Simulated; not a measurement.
# SiC (P6_3mc): Sn_Si, q = +1

Aim: the structure, spin and electronic states of Sn_Si in SiC (P6_3mc) with charge +1. The model is a cell of 108 host atoms with 1 Si taken out and 1 Sn put in.

Calculated with an electronic-structure code; plane-wave PAW DFT, r2SCAN; relaxation and single points of a defect supercell at fixed charge in a uniform background.

### 1. The structure

The cell holds 108 atoms: 53 Si, 54 C and 1 Sn. Cell: a = 9.236 Å, b = 9.236 Å, c = 15.108 Å, α = 90.0°, β = 90.0°, γ = 120.0°. It derives from SiC (space group P6_3mc). Nearest the centre at fractional (0.667, 0.667, 0.500): Sn101 at 0.00 Å, C71 at 1.89 Å, C107 at 1.89 Å, C59 at 1.89 Å, C104 at 1.89 Å, Si77 at 3.08 Å, Si53 at 3.08 Å, Si5 at 3.08 Å. The cell carries charge +1.

Screening for the image-charge correction: ε∞ = (7.09, 7.09, 7.35), ε0 = (10.43, 10.43, 10.95), computed on the host (DFPT, PBEsol, on the r2SCAN cell), and a cell off the functional's own equilibrium shifts the ionic part.

The cell's shortest repeat is 9.2 Å.

The total moment is held at 1 μB.

### 2. Geometry, r2SCAN

Random displacements of about 0.05 Å break the site symmetry at the start, so that the relaxation can reach a distorted minimum if there is one. Forces are taken at one point at (¼, ¼, ¼). The cell holds 1 electron fewer than the neutral one, with a uniform background that keeps it neutral on the whole. The electron count is odd, so at least one spin is unpaired; this run locks the moment at 1 μB.

Contents of qp1_M1.relax/input.yaml:

```yaml
crystal:
  lattice:
    - [9.23599493, 0.0, 0.0]
    - [-4.61799746, 7.99860624, 0.0]
    - [0.0, 0.0, 15.1078644]
  atoms:
    - { symbol: Si, position: [0.11111111, 0.22222222, 0.8329854] }
    - { symbol: Si, position: [0.22222222, 0.11111111, 0.3329854] }
[... 2 atom lines left out ...]
    - { symbol: Si, position: [0.0, 0.0, 0.49972248] }
[... 2 atom lines left out ...]
    - { symbol: C, position: [0.0, 0.0, 0.37436694] }
[... 2 atom lines left out ...]
    - { symbol: C, position: [0.22222222, 0.11111111, 0.54152848] }
[... 2 atom lines left out ...]
    - { symbol: Si, position: [0.22222222, 0.44444444, 0.3329854] }
    - { symbol: Si, position: [0.22222222, 0.44444444, 0.66650102] }
[... 7 atom lines left out ...]
    - { symbol: C, position: [0.22222222, 0.44444444, 0.54152848] }
[... 5 atom lines left out ...]
    - { symbol: Si, position: [0.0, 0.66666667, 0.49972248] }
[... 2 atom lines left out ...]
    - { symbol: C, position: [0.0, 0.66666667, 0.37436694] }
    - { symbol: C, position: [0.11111111, 0.88888889, 0.70799668] }
[... 1 atom line left out ...]
    - { symbol: C, position: [0.22222222, 0.77777778, 0.54152848] }
[... 5 atom lines left out ...]
    - { symbol: Si, position: [0.33333333, 0.0, 0.49972248] }
[... 3 atom lines left out ...]
    - { symbol: C, position: [0.44444444, 0.22222222, 0.70799668] }
[... 1 atom line left out ...]
    - { symbol: C, position: [0.55555556, 0.11111111, 0.54152848] }
[... 2 atom lines left out ...]
    - { symbol: Si, position: [0.55555556, 0.44444444, 0.3329854] }
    - { symbol: Si, position: [0.55555556, 0.44444444, 0.66650102] }
[... 1 atom line left out ...]
    - { symbol: Si, position: [0.33333333, 0.33333333, 0.49972248] }
[... 2 atom lines left out ...]
    - { symbol: C, position: [0.33333333, 0.33333333, 0.37436694] }
    - { symbol: C, position: [0.44444444, 0.55555556, 0.70799668] }
    - { symbol: C, position: [0.55555556, 0.44444444, 0.20799668] }
    - { symbol: C, position: [0.55555556, 0.44444444, 0.54152848] }
[... 2 atom lines left out ...]
    - { symbol: Si, position: [0.55555556, 0.77777778, 0.3329854] }
    - { symbol: Si, position: [0.55555556, 0.77777778, 0.66650102] }
[... 1 atom line left out ...]
    - { symbol: Si, position: [0.33333333, 0.66666667, 0.49972248] }
[... 2 atom lines left out ...]
    - { symbol: C, position: [0.33333333, 0.66666667, 0.37436694] }
    - { symbol: C, position: [0.44444444, 0.88888889, 0.70799668] }
    - { symbol: C, position: [0.55555556, 0.77777778, 0.20799668] }
    - { symbol: C, position: [0.55555556, 0.77777778, 0.54152848] }
[... 2 atom lines left out ...]
    - { symbol: Si, position: [0.88888889, 0.11111111, 0.3329854] }
    - { symbol: Si, position: [0.88888889, 0.11111111, 0.66650102] }
[... 1 atom line left out ...]
    - { symbol: Si, position: [0.66666667, 0.0, 0.49972248] }
[... 2 atom lines left out ...]
    - { symbol: C, position: [0.66666667, 0.0, 0.37436694] }
[... 2 atom lines left out ...]
    - { symbol: C, position: [0.88888889, 0.11111111, 0.54152848] }
[... 2 atom lines left out ...]
    - { symbol: Si, position: [0.88888889, 0.44444444, 0.3329854] }
    - { symbol: Si, position: [0.88888889, 0.44444444, 0.66650102] }
[... 1 atom line left out ...]
    - { symbol: Si, position: [0.66666667, 0.33333333, 0.49972248] }
[... 2 atom lines left out ...]
    - { symbol: C, position: [0.66666667, 0.33333333, 0.37436694] }
    - { symbol: C, position: [0.77777778, 0.55555556, 0.70799668] }
[... 1 atom line left out ...]
    - { symbol: C, position: [0.88888889, 0.44444444, 0.54152848] }
[... 2 atom lines left out ...]
    - { symbol: Si, position: [0.88888889, 0.77777778, 0.3329854] }
    - { symbol: Si, position: [0.88888889, 0.77777778, 0.66650102] }
[... 1 atom line left out ...]
    - { symbol: Sn, position: [0.66666667, 0.66666667, 0.49972248] }
[... 2 atom lines left out ...]
    - { symbol: C, position: [0.66666667, 0.66666667, 0.37436694] }
    - { symbol: C, position: [0.77777778, 0.88888889, 0.70799668] }
    - { symbol: C, position: [0.88888889, 0.77777778, 0.20799668] }
    - { symbol: C, position: [0.88888889, 0.77777778, 0.54152848] }
    - { symbol: C, position: [0.77777778, 0.88888889, 0.04152848] }
  host:
    repeats: [3, 3, 1]
    atoms:
      - { symbol: Si, position: [0.33333333, 0.66666667, 0.8329854] }
      - { symbol: Si, position: [0.66666667, 0.33333333, 0.3329854] }
      # ... 10 more atoms of the perfect host
total_charge: 1
basis:
  ecutwfc: 500
  xc_grid: 2
hamiltonian:
  xc: r2scan
  pseudopotentials: { kind: paw, paw: { folder: soft_1 } }
kpoints:
  mp_grid: { grid: [1, 1, 1], shift: [0.25, 0.25, 0.25] }
magnetization:
  spin_polarized: true
  initial_magnetization: 1
  spin_locking: { lock_magnetization: hard }
scf:
  occupations: { method: fixed }
  max_iter: 80
output:
  forces: true
  charged_corrections:
    epsilon: [7.09, 7.09, 7.35]
    static_epsilon: [10.43, 10.43, 10.95]
    defect_position: [0.666667, 0.666667, 0.499722]
relax:
  f_tol: 0.02
  max_steps: 80
  random_displacement: { amplitude: 0.05, seed: 6514 }
checkpoint:
  write: "../qp1_M1.relax.run"
  compress: false
  write_wavefunctions: true
  write_every: 100000
```

Command:

```bash
$ dft run input.yaml --threads 4 --pin off --max-ram 15073MiB --backend cpu --events-out ev --progress --plain --runs-dir out
```

Numbers of over 12 decimals in the logs are rounded to 6 here.

The program printed:

```text
[... repeated set-up lines and file paths are left out, and long positions are rounded to six places ...]
Warning: This run holds its total moment fixed (magnetization.spin_locking.lock_magnetization: hard) and mixes its density by anderson or broyden (scf.mixing.algorithm, typed or taken by auto). [...]
Engine: dft, aarch64-unknown-linux-gnu
Pseudopotentials: kind: paw
Pseudopotential: Si, paw, valence charge 4, recommended cutoff 500 eV (meta_gga), soft_1/Si.paw
Pseudopotential: C, paw, valence charge 4, recommended cutoff 500 eV (meta_gga), soft_1/C.paw
Pseudopotential: Sn, paw, valence charge 14, recommended cutoff 500 eV (meta_gga), soft_1/Sn.paw
Functional definition: r2SCAN
  parameter k0 = 0.174
  parameter k1 = 0.065
  parameter a1 = 4.9479
  exchange = r2scan_x(k0 = k0, k1 = k1, a1 = a1)
  correlation = r2scan_c
Crystal: 108 atoms, lattice volume = 1116.095 Å³
Basis set: ecut = 500 eV, 28399 PW (Γ), exchange–correlation on 144×144×240 points (8 copies of the dense FFT grid, shifted against one another)
Bands: 329, of which v1, the nominal top of the filled ones, is band 221 counted from 1 (220 counted from 0)
Symmetry: 1 space group operations
k-points: 1
Non-local potential: Si, projectors of the file, l = 0: 2, l = 1: 2, l = 2: 1
Non-local potential: C, projectors of the file, l = 0: 2, l = 1: 2, l = 2: 1
Non-local potential: Sn, projectors of the file, l = 0: 2, l = 1: 2, l = 2: 2, l = 3: 1
PAW form: soft (Blöchl's): semilocal exchange-correlation on the pseudo side does not see the compensation charge
PAW frozen core: Si, regenerated for the run's functional (the file was generated under x = pbe(κ = 0.804, μ = 0.219515), c = pbe(β = 0.066725))
PAW frozen core: C, regenerated for the run's functional (the file was generated under x = pbe(κ = 0.804, μ = 0.219515), c = pbe(β = 0.066725))
PAW frozen core: Sn, regenerated for the run's functional (the file was generated under x = pbe(κ = 0.804, μ = 0.219515), c = pbe(β = 0.066725))
PAW one-centre angular grid: Si, 302 points (default); XC on 160 Gauss nodes
PAW one-centre angular grid: C, 302 points (default); XC on 219 of its mesh's 2255 points in the sphere
PAW one-centre angular grid: Sn, 590 points (default); XC on 160 Gauss nodes
Initial density: superposition of atomic densities (chi_scale 0.1, normalization cell)
Starting moments: Σ|m| = 1 μB on 108 of 108 sites
Initial wavefunctions: pseudopotential atomic-orbital guess
Functional: x = r2scan, c = r2scan; τ floored in thin density (d = 2e-4 eV/Å³)
SCF iter   1: F=—  HF=-53610.884073 eV  |F-HF|=—  |Δ(HF+E_count)|=         —  Δρ=7.30e-2 (↑7.30e-2 ↓7.22e-2)  dr2=2.92e2  dr2_τ=7.57e0  dr2_m=8.48e-3  M=1.000 μB ∫|m|=1.003 μB  β_m=1.20  ethr=3.10e-3  ⟨swp⟩=5.0  Hψ=2240  notcnv=0  defer=210
preconditioner: auto → Resta (q_TF=auto, 2.337 Å⁻¹)  ε∞=3.8  [insulator: Δε(μ)=0.105 eV  Ē_g=14.032 eV  n_scr=244 (ndim 8)  ℏωp=23.3 eV  f_vac=0.000  ε∞_Penn≈3.8]
spin=Collinear: Resta preconditioning applied to the charge; magnetization (m = ρ↑ − ρ↓) channel mixes plain (no charge-response kernel on spin).
SCF iter   2: F=—  HF=-53552.646047 eV  |F-HF|=—  |Δ(HF+E_count)|=    5.82e1  Δρ=4.22e-2 (↑4.22e-2 ↓4.20e-2)  dr2=9.47e1  dr2_τ=4.00e-1  dr2_m=1.22e-3  M=1.000 μB ∫|m|=1.174 μB  β_m=1.20  ethr=3.10e-3  ⟨swp⟩=3.0  Hψ=1119  notcnv=0  defer=212  κ⁻¹=1.0e0(r=1)
SCF iter   3: F=—  HF=-53534.925848 eV  |F-HF|=—  |Δ(HF+E_count)|=    1.77e1  Δρ=1.58e-2 (↑1.58e-2 ↓1.58e-2)  dr2=7.74e0  dr2_τ=3.52e-2  dr2_m=7.06e-4  M=1.000 μB ∫|m|=1.256 μB  β_m=1.20  ethr=3.10e-3  ⟨swp⟩=3.0  Hψ=899  notcnv=0  defer=212  κ⁻¹=6.1e-2(r=2)
SCF iter   4: F=—  HF=-53535.682646 eV  |F-HF|=—  |Δ(HF+E_count)|=   7.57e-1  Δρ=1.05e-2 (↑1.05e-2 ↓1.04e-2)  dr2=2.75e0  dr2_τ=1.50e-2  dr2_m=2.12e-4  M=1.000 μB ∫|m|=1.213 μB  β_m=1.20  ethr=1.75e-3  ⟨swp⟩=2.5  Hψ=1003  notcnv=0  defer=212  κ⁻¹=3.4e-3(r=3)
SCF iter   5: F=—  HF=-53536.145706 eV  |F-HF|=—  |Δ(HF+E_count)|=   4.63e-1  Δρ=1.17e-3 (↑1.17e-3 ↓1.16e-3)  dr2=4.54e-2  dr2_τ=8.45e-4  dr2_m=4.39e-4  M=1.000 μB ∫|m|=1.168 μB  β_m=1.20  ethr=6.24e-4  ⟨swp⟩=3.0  Hψ=898  notcnv=0  defer=212  κ⁻¹=1.1e-4(r=4)
SCF iter   6: F=—  HF=-53536.152915 eV  |F-HF|=—  |Δ(HF+E_count)|=   7.21e-3  Δρ=6.77e-4 (↑6.75e-4 ↓6.77e-4)  dr2=1.34e-2  dr2_τ=9.43e-5  dr2_m=2.91e-5  M=1.000 μB ∫|m|=1.190 μB  β_m=1.20  ethr=1.03e-5  ⟨swp⟩=2.0  Hψ=741  notcnv=0  defer=213  κ⁻¹=3.1e-5(r=5)
SCF iter   7: F=—  HF=-53536.154509 eV  |F-HF|=—  |Δ(HF+E_count)|=   1.59e-3  Δρ=4.47e-4 (↑4.47e-4 ↓4.47e-4)  dr2=4.80e-3  dr2_τ=3.65e-5  dr2_m=4.08e-6  M=1.000 μB ∫|m|=1.193 μB  β_m=1.20  ethr=3.04e-6  ⟨swp⟩=3.0  Hψ=896  notcnv=0  defer=213  κ⁻¹=1.0e-5(r=6)
SCF iter   8: F=—  HF=-53536.155833 eV  |F-HF|=—  |Δ(HF+E_count)|=   1.32e-3  Δρ=1.00e-4 (↑9.72e-5 ↓1.00e-4)  dr2=3.52e-4  dr2_τ=2.32e-6  dr2_m=9.69e-6  M=1.000 μB ∫|m|=1.192 μB  β_m=1.20  ethr=1.09e-6  ⟨swp⟩=2.5  Hψ=1043  notcnv=0  defer=213  κ⁻¹=9.6e-7(r=7)
SCF iter   9: F=—  HF=-53536.155946 eV  |F-HF|=—  |Δ(HF+E_count)|=   1.13e-4  Δρ=4.38e-5 (↑4.27e-5 ↓4.38e-5)  dr2=7.12e-5  dr2_τ=5.15e-7  dr2_m=6.34e-7  M=1.000 μB ∫|m|=1.192 μB  β_m=1.20  ethr=7.98e-8  ⟨swp⟩=2.0  Hψ=888  notcnv=0  defer=213  κ⁻¹=4.4e-7(r=8)
SCF iter  10: F=—  HF=-53536.155949 eV  |F-HF|=—  |Δ(HF+E_count)|=   2.73e-6  Δρ=1.92e-5 (↑1.76e-5 ↓1.92e-5)  dr2=1.05e-5  dr2_τ=1.01e-7  dr2_m=4.79e-7  M=1.000 μB ∫|m|=1.191 μB  β_m=1.20  ethr=1.61e-8  ⟨swp⟩=2.0  Hψ=893  notcnv=0  defer=213  κ⁻¹=1.0e-7(r=8)
SCF iter  11: F=-53536.155945 eV  HF=-53536.155946 eV  |F-HF|=1.86e-6  |Δ(HF+E_count)|=   2.65e-6  Δρ=1.14e-5 (↑1.14e-5 ↓1.13e-5)  dr2=3.90e-6  dr2_τ=2.68e-8  dr2_m=4.07e-8  M=1.000 μB ∫|m|=1.191 μB  ethr=2.27e-9  ⟨swp⟩=3.0  Hψ=1544  notcnv=0
SCF 1 converged in 11 iterations: F = -53536.155945 eV  dr2 = 3.90e-6
  greatest PAW one-centre occupation: 0.991 electrons in one spin orbital (limit 2), on the Sn atom at site 100 (counted from 0), in its partial waves of l = 2
relax step   1: F+E_penalty+E_count = -53536.15594461 eV  Δ(F+E_penalty+E_count) = +0.000e0 eV  max|allowed force component| = 5.872e0 eV/Å  Δτ_max = 0.0000 Å  (11 SCF iters, dr2 threshold 1.00e-5 eV, accepted)
[... the SCF cycles and remarks between the steps are left out from here to the last step ...]
relax step   2: F+E_penalty+E_count = -53541.01954548 eV  Δ(F+E_penalty+E_count) = -4.864e0 eV  max|allowed force component| = 1.242e0 eV/Å  Δτ_max = 0.1800 Å  (9 SCF iters, dr2 threshold 1.00e-4 eV, accepted)
[...]
SCF iter   2: F=—  HF=-53542.105209 eV  |F-HF|=—  |Δ(HF+E_count)|=   2.57e-5  Δρ=6.14e-5 (↑6.12e-5 ↓6.14e-5)  dr2=1.73e-4  dr2_τ=1.98e-7  dr2_m=2.12e-8  M=1.000 μB ∫|m|=1.191 μB  β_m=1.20  ethr=9.08e-8  ⟨swp⟩=1.0  Hψ=674  notcnv=0  defer=213  κ⁻¹=1.0e0(r=1)
SCF iter   3: F=—  HF=-53542.105169 eV  |F-HF|=—  |Δ(HF+E_count)|=   3.96e-5  Δρ=3.12e-5 (↑3.12e-5 ↓3.10e-5)  dr2=4.26e-5  dr2_τ=8.62e-8  dr2_m=7.06e-9  M=1.000 μB ∫|m|=1.191 μB  β_m=1.20  ethr=3.91e-8  ⟨swp⟩=3.0  Hψ=775  notcnv=0  defer=212  κ⁻¹=1.8e-1(r=2)
SCF iter   4: F=—  HF=-53542.104738 eV  |F-HF|=—  |Δ(HF+E_count)|=   4.31e-4  Δρ=1.34e-5 (↑1.34e-5 ↓1.33e-5)  dr2=8.81e-6  dr2_τ=2.41e-8  dr2_m=3.23e-9  M=1.000 μB ∫|m|=1.191 μB  β_m=1.20  ethr=9.66e-9  ⟨swp⟩=2.5  Hψ=869  notcnv=0  defer=206  κ⁻¹=2.2e-2(r=3)
SCF iter   5: F=—  HF=-53542.104738 eV  |F-HF|=—  |Δ(HF+E_count)|=   3.43e-7  Δρ=4.79e-6 (↑4.70e-6 ↓4.79e-6)  dr2=7.93e-7  dr2_τ=3.90e-9  dr2_m=3.00e-9  M=1.000 μB ∫|m|=1.191 μB  β_m=1.20  ethr=2.00e-9  ⟨swp⟩=2.0  Hψ=783  notcnv=0  defer=206  κ⁻¹=9.0e-4(r=4)
SCF iter   6: F=—  HF=-53542.104738 eV  |F-HF|=—  |Δ(HF+E_count)|=   1.20e-7  Δρ=2.39e-6 (↑2.39e-6 ↓2.32e-6)  dr2=1.69e-7  dr2_τ=9.27e-10  dr2_m=8.66e-10  M=1.000 μB ∫|m|=1.191 μB  β_m=1.20  ethr=1.80e-10  ⟨swp⟩=2.0  Hψ=681  notcnv=0  defer=206  κ⁻¹=4.3e-4(r=5)
SCF iter   7: F=-53542.104738 eV  HF=-53542.104738 eV  |F-HF|=4.39e-9  |Δ(HF+E_count)|=   5.37e-8  Δρ=9.64e-7 (↑9.16e-7 ↓9.64e-7)  dr2=2.96e-8  dr2_τ=1.88e-10  dr2_m=4.14e-10  M=1.000 μB ∫|m|=1.191 μB  ethr=2.27e-11  ⟨swp⟩=4.0  Hψ=1564  notcnv=0
SCF 5 converged in 7 iterations: F = -53542.104738 eV  dr2 = 2.96e-8
relax step   5: F+E_penalty+E_count = -53542.10473784 eV  Δ(F+E_penalty+E_count) = -3.929e-4 eV  max|allowed force component| = 1.028e-2 eV/Å  Δτ_max = 0.0019 Å  (7 SCF iters, accepted)
NSCF: frozen V_eff on 1 k-points
the band table was solved once a step of the walk had ended and its energy, with any forces and stress, was formed, with the checks that follow a solve (3491 applications of the Hamiltonian). They found nothing against the state; [...]
iter 1 solved again at ethr=6.77e-12 eV; its pass at ethr=3.10e-3 eV (dr2=2.98e-8 eV) is discarded
SCF iter   1: F=—  HF=-53542.104738 eV  |F-HF|=—  |Δ(HF+E_count)|=         —  Δρ=9.63e-7 (↑9.16e-7 ↓9.63e-7)  dr2=2.97e-8  dr2_τ=1.88e-10  dr2_m=4.14e-10  M=1.000 μB ∫|m|=1.191 μB  β_m=1.20  ethr=6.77e-12  ⟨swp⟩=1.0  Hψ=1830  notcnv=0
SCF iter   2: F=-53542.104738 eV  HF=-53542.104738 eV  |F-HF|=5.05e-9  |Δ(HF+E_count)|=   4.81e-9  Δρ=6.82e-7 (↑6.74e-7 ↓6.82e-7)  dr2=1.43e-8  dr2_τ=7.99e-11  dr2_m=3.07e-11  M=1.000 μB ∫|m|=1.191 μB  ethr=6.74e-12  ⟨swp⟩=3.0  Hψ=1143  notcnv=0
SCF 6 converged in 2 iterations: F = -53542.104738 eV  dr2 = 1.43e-8
NSCF: frozen V_eff on 1 k-points
the band table was solved once a step of the walk had ended and its energy, with any forces and stress, was formed, with the checks that follow a solve (2126 applications of the Hamiltonian). They found nothing against the state; [...]
SCF converged after 2 iterations
Stability not checked: this state was not tested for a lower state beside it, because the mixer in use, unlike msr1, does not test its closes by its own steps (another_mixer; see scf.mixing.algorithm and scf.lower_state_search)
Magnetization: 1.0000 μB (221.0000 up, 220.0000 down)
Absolute magnetization: 1.1958 μB (∫|ρ↑−ρ↓|, with the PAW one-centre terms)
Spin contamination: 0.0007 ħ² per cell (⟨S²⟩ above its minimum at these occupations)
Per-site moments (μB) at R_I (Å): [(0.000303822, 0.775870), (0.000350359, 0.775994), (0.000297173, 0.776819), [... 105 left out ...]
Free energy (F): -53542.104738 eV
Harris-Foulkes:  -53542.104738 eV  (|F-HF|=5.05e-9)
Internal energy: -53542.104738 eV  (E = F + TS)
E sigma→0 (E₀):  -53542.104738 eV
Fermi energy:    9.277540 (↑ 9.277540, ↓ 9.196898) eV
--- Per-component energies (eV) ---
  E_band       = 1308.642498
  E_kinetic    = 7330.860611
  E_local      = -6575.118667  (includes V_loc(G=0)·N_el)
  E_nonlocal   = 2504.876363
  E_hartree    = 2487.778337
  E_xc         = -5533.633232
  E_vxc        = -6386.158423  (∫ρ·V_xc dr)
  E_paw        = -37353.043054  (= ΣΔE_a)
  E_vpaw       = -839.921111  (= ΣTr[D̂ρ^β])
  E_aug_tail   = 0.000886  (compensation charges beyond the density's cutoff)
  E_vtau       = 298.546883  (kinetic-family band-sum trace: ∫τ·v_τ [+ j·A + Jᵃ·Aᵃ] dr)
  E_ewald      = -16399.172560
  E_core_change = -4.653423  (= ΣΔE_core)
  E_smearing   = -0.000000  (= −TS)
  E_closure    = 0.000000  (closes the sum)
  E_deformation_potential = 18.252410  (in the stress; not in F)
  Σ components = -53542.104738   (vs F -53542.104738, Δ=0.00e0)
--- Forces (eV/Å), atoms counted from 1 ---
  atom   1  Si    -0.00042174     0.00018896    -0.00010466
  atom   2  Si     0.00082193     0.00265483    -0.00071895
  [... 2 atoms left out ...]
  atom   5  Si     0.00180938    -0.00235947     0.00200452
  [... 47 atoms left out ...]
  atom  53  Si     0.00121744     0.00177101    -0.00105145
  [... 5 atoms left out ...]
  atom  59  C     -0.00115608     0.00099317     0.00284627
  [... 5 atoms left out ...]
  atom  65  Si     0.00210039     0.00080070    -0.00168638
  [... 5 atoms left out ...]
  atom  71  C     -0.00463464     0.00087417     0.00074693
  [... 5 atoms left out ...]
  atom  77  Si     0.00381675    -0.00036132     0.00094534
  [... 11 atoms left out ...]
  atom  89  Si     0.00055626    -0.00066845    -0.00090693
  [... 11 atoms left out ...]
  atom 101  Sn     0.00671518    -0.00063203    -0.00357419
  [... 2 atoms left out ...]
  atom 104  C     -0.00011289     0.00006302     0.00959655
  [... 2 atoms left out ...]
  atom 107  C     -0.00292201     0.00061939    -0.00083997
  [... 1 atom left out ...]
  max |Σ_I F_I| component: 7.26e-2 eV/Å
--- Charged-cell corrections in eV (Makov–Payne, q = +1.000 e, ε = [10.430, 10.430, 10.950]) ---
  F (periodic)     = -53542.104738  (uncorrected; the corrections below are reported, never added to it)
  E_corr1          = +0.166523  (monopole, q²α_M/2ε̄L, of the cell on which ε is isotropic)
  F Makov-Payne    = -53541.938215  (F + E_corr1; no measured alignment; for a localised charge, not one spread in a band: unchecked)
  no potential alignment in this run, which stands beside a crystal: run the host's input off dft write-host-input, and read the two finished runs by dft place-levels (neither reads a slab, a wire or a sheet, whose cell leaves a vacuum)
--- Band table (eV) ---
  k-point 0 ↑: bands = ["-11.7599", "-11.7474", "-11.7448", "-11.5741", [... 321 left out ...] "18.2691", "18.3031", "18.3370", "18.3667"]
  k-point 0 ↓: bands = ["-11.7526", "-11.7461", "-11.7378", "-11.5720", [... 321 left out ...] "18.2801", "18.3134", "18.3479", "18.3778"]
--- Relaxed structure (5 steps of the walk, 5 accepted, 0 SCFs on fresh bases) ---
  F+E_penalty+E_count = -53542.10473784 eV   max|allowed force component| = 1.028e-2 eV/Å
  atoms:
    - { symbol: Si, position: [0.112445, 0.221529, 0.833570] }
    - { symbol: Si, position: [0.222069, 0.112315, 0.333069] }
    [... 2 atoms left out ...]
    - { symbol: Si, position: [0.003554, 0.003774, 0.500413] }
    [... 47 atoms left out ...]
    - { symbol: Si, position: [0.330079, 0.330218, 0.500463] }
    [... 5 atoms left out ...]
    - { symbol: C, position: [0.543262, 0.423123, 0.546452] }
    [... 5 atoms left out ...]
    - { symbol: Si, position: [0.330188, 0.668397, 0.500455] }
    [... 5 atoms left out ...]
    - { symbol: C, position: [0.544428, 0.789450, 0.546460] }
    [... 5 atoms left out ...]
    - { symbol: Si, position: [0.665165, 0.003611, 0.500487] }
    [... 11 atoms left out ...]
    - { symbol: Si, position: [0.664719, 0.330175, 0.500507] }
    [... 11 atoms left out ...]
    - { symbol: Sn, position: [0.666730, 0.667040, 0.499712] }
    [... 2 atoms left out ...]
    - { symbol: C, position: [0.666157, 0.668361, 0.361275] }
    [... 2 atoms left out ...]
    - { symbol: C, position: [0.911021, 0.790717, 0.546472] }
    [... 1 atom left out ...]
```

Run time: 6.8 min. Hardware: 4 threads of Arm Neoverse V1, shared host; peak memory 5.4 GiB; 27 min of CPU time.

[end of part 1 of 2]

[Logs are printed without paths, hosts, clocks, repeated set-up lines and the standing remarks that a program may print on its own settings, such as how far it seeks lower states.]

[Hosts, paths, dates, database ids (printed as entryN), source tags and the programs' standing remarks are cut or masked in the printed files.]

[A defect's name tells the site on which it was built; relaxed atoms can leave that site.]

[For some hosts the program warned that the k-mesh of the response run may be too coarse for force constants and the static dielectric constant; such warnings are not shown here.]
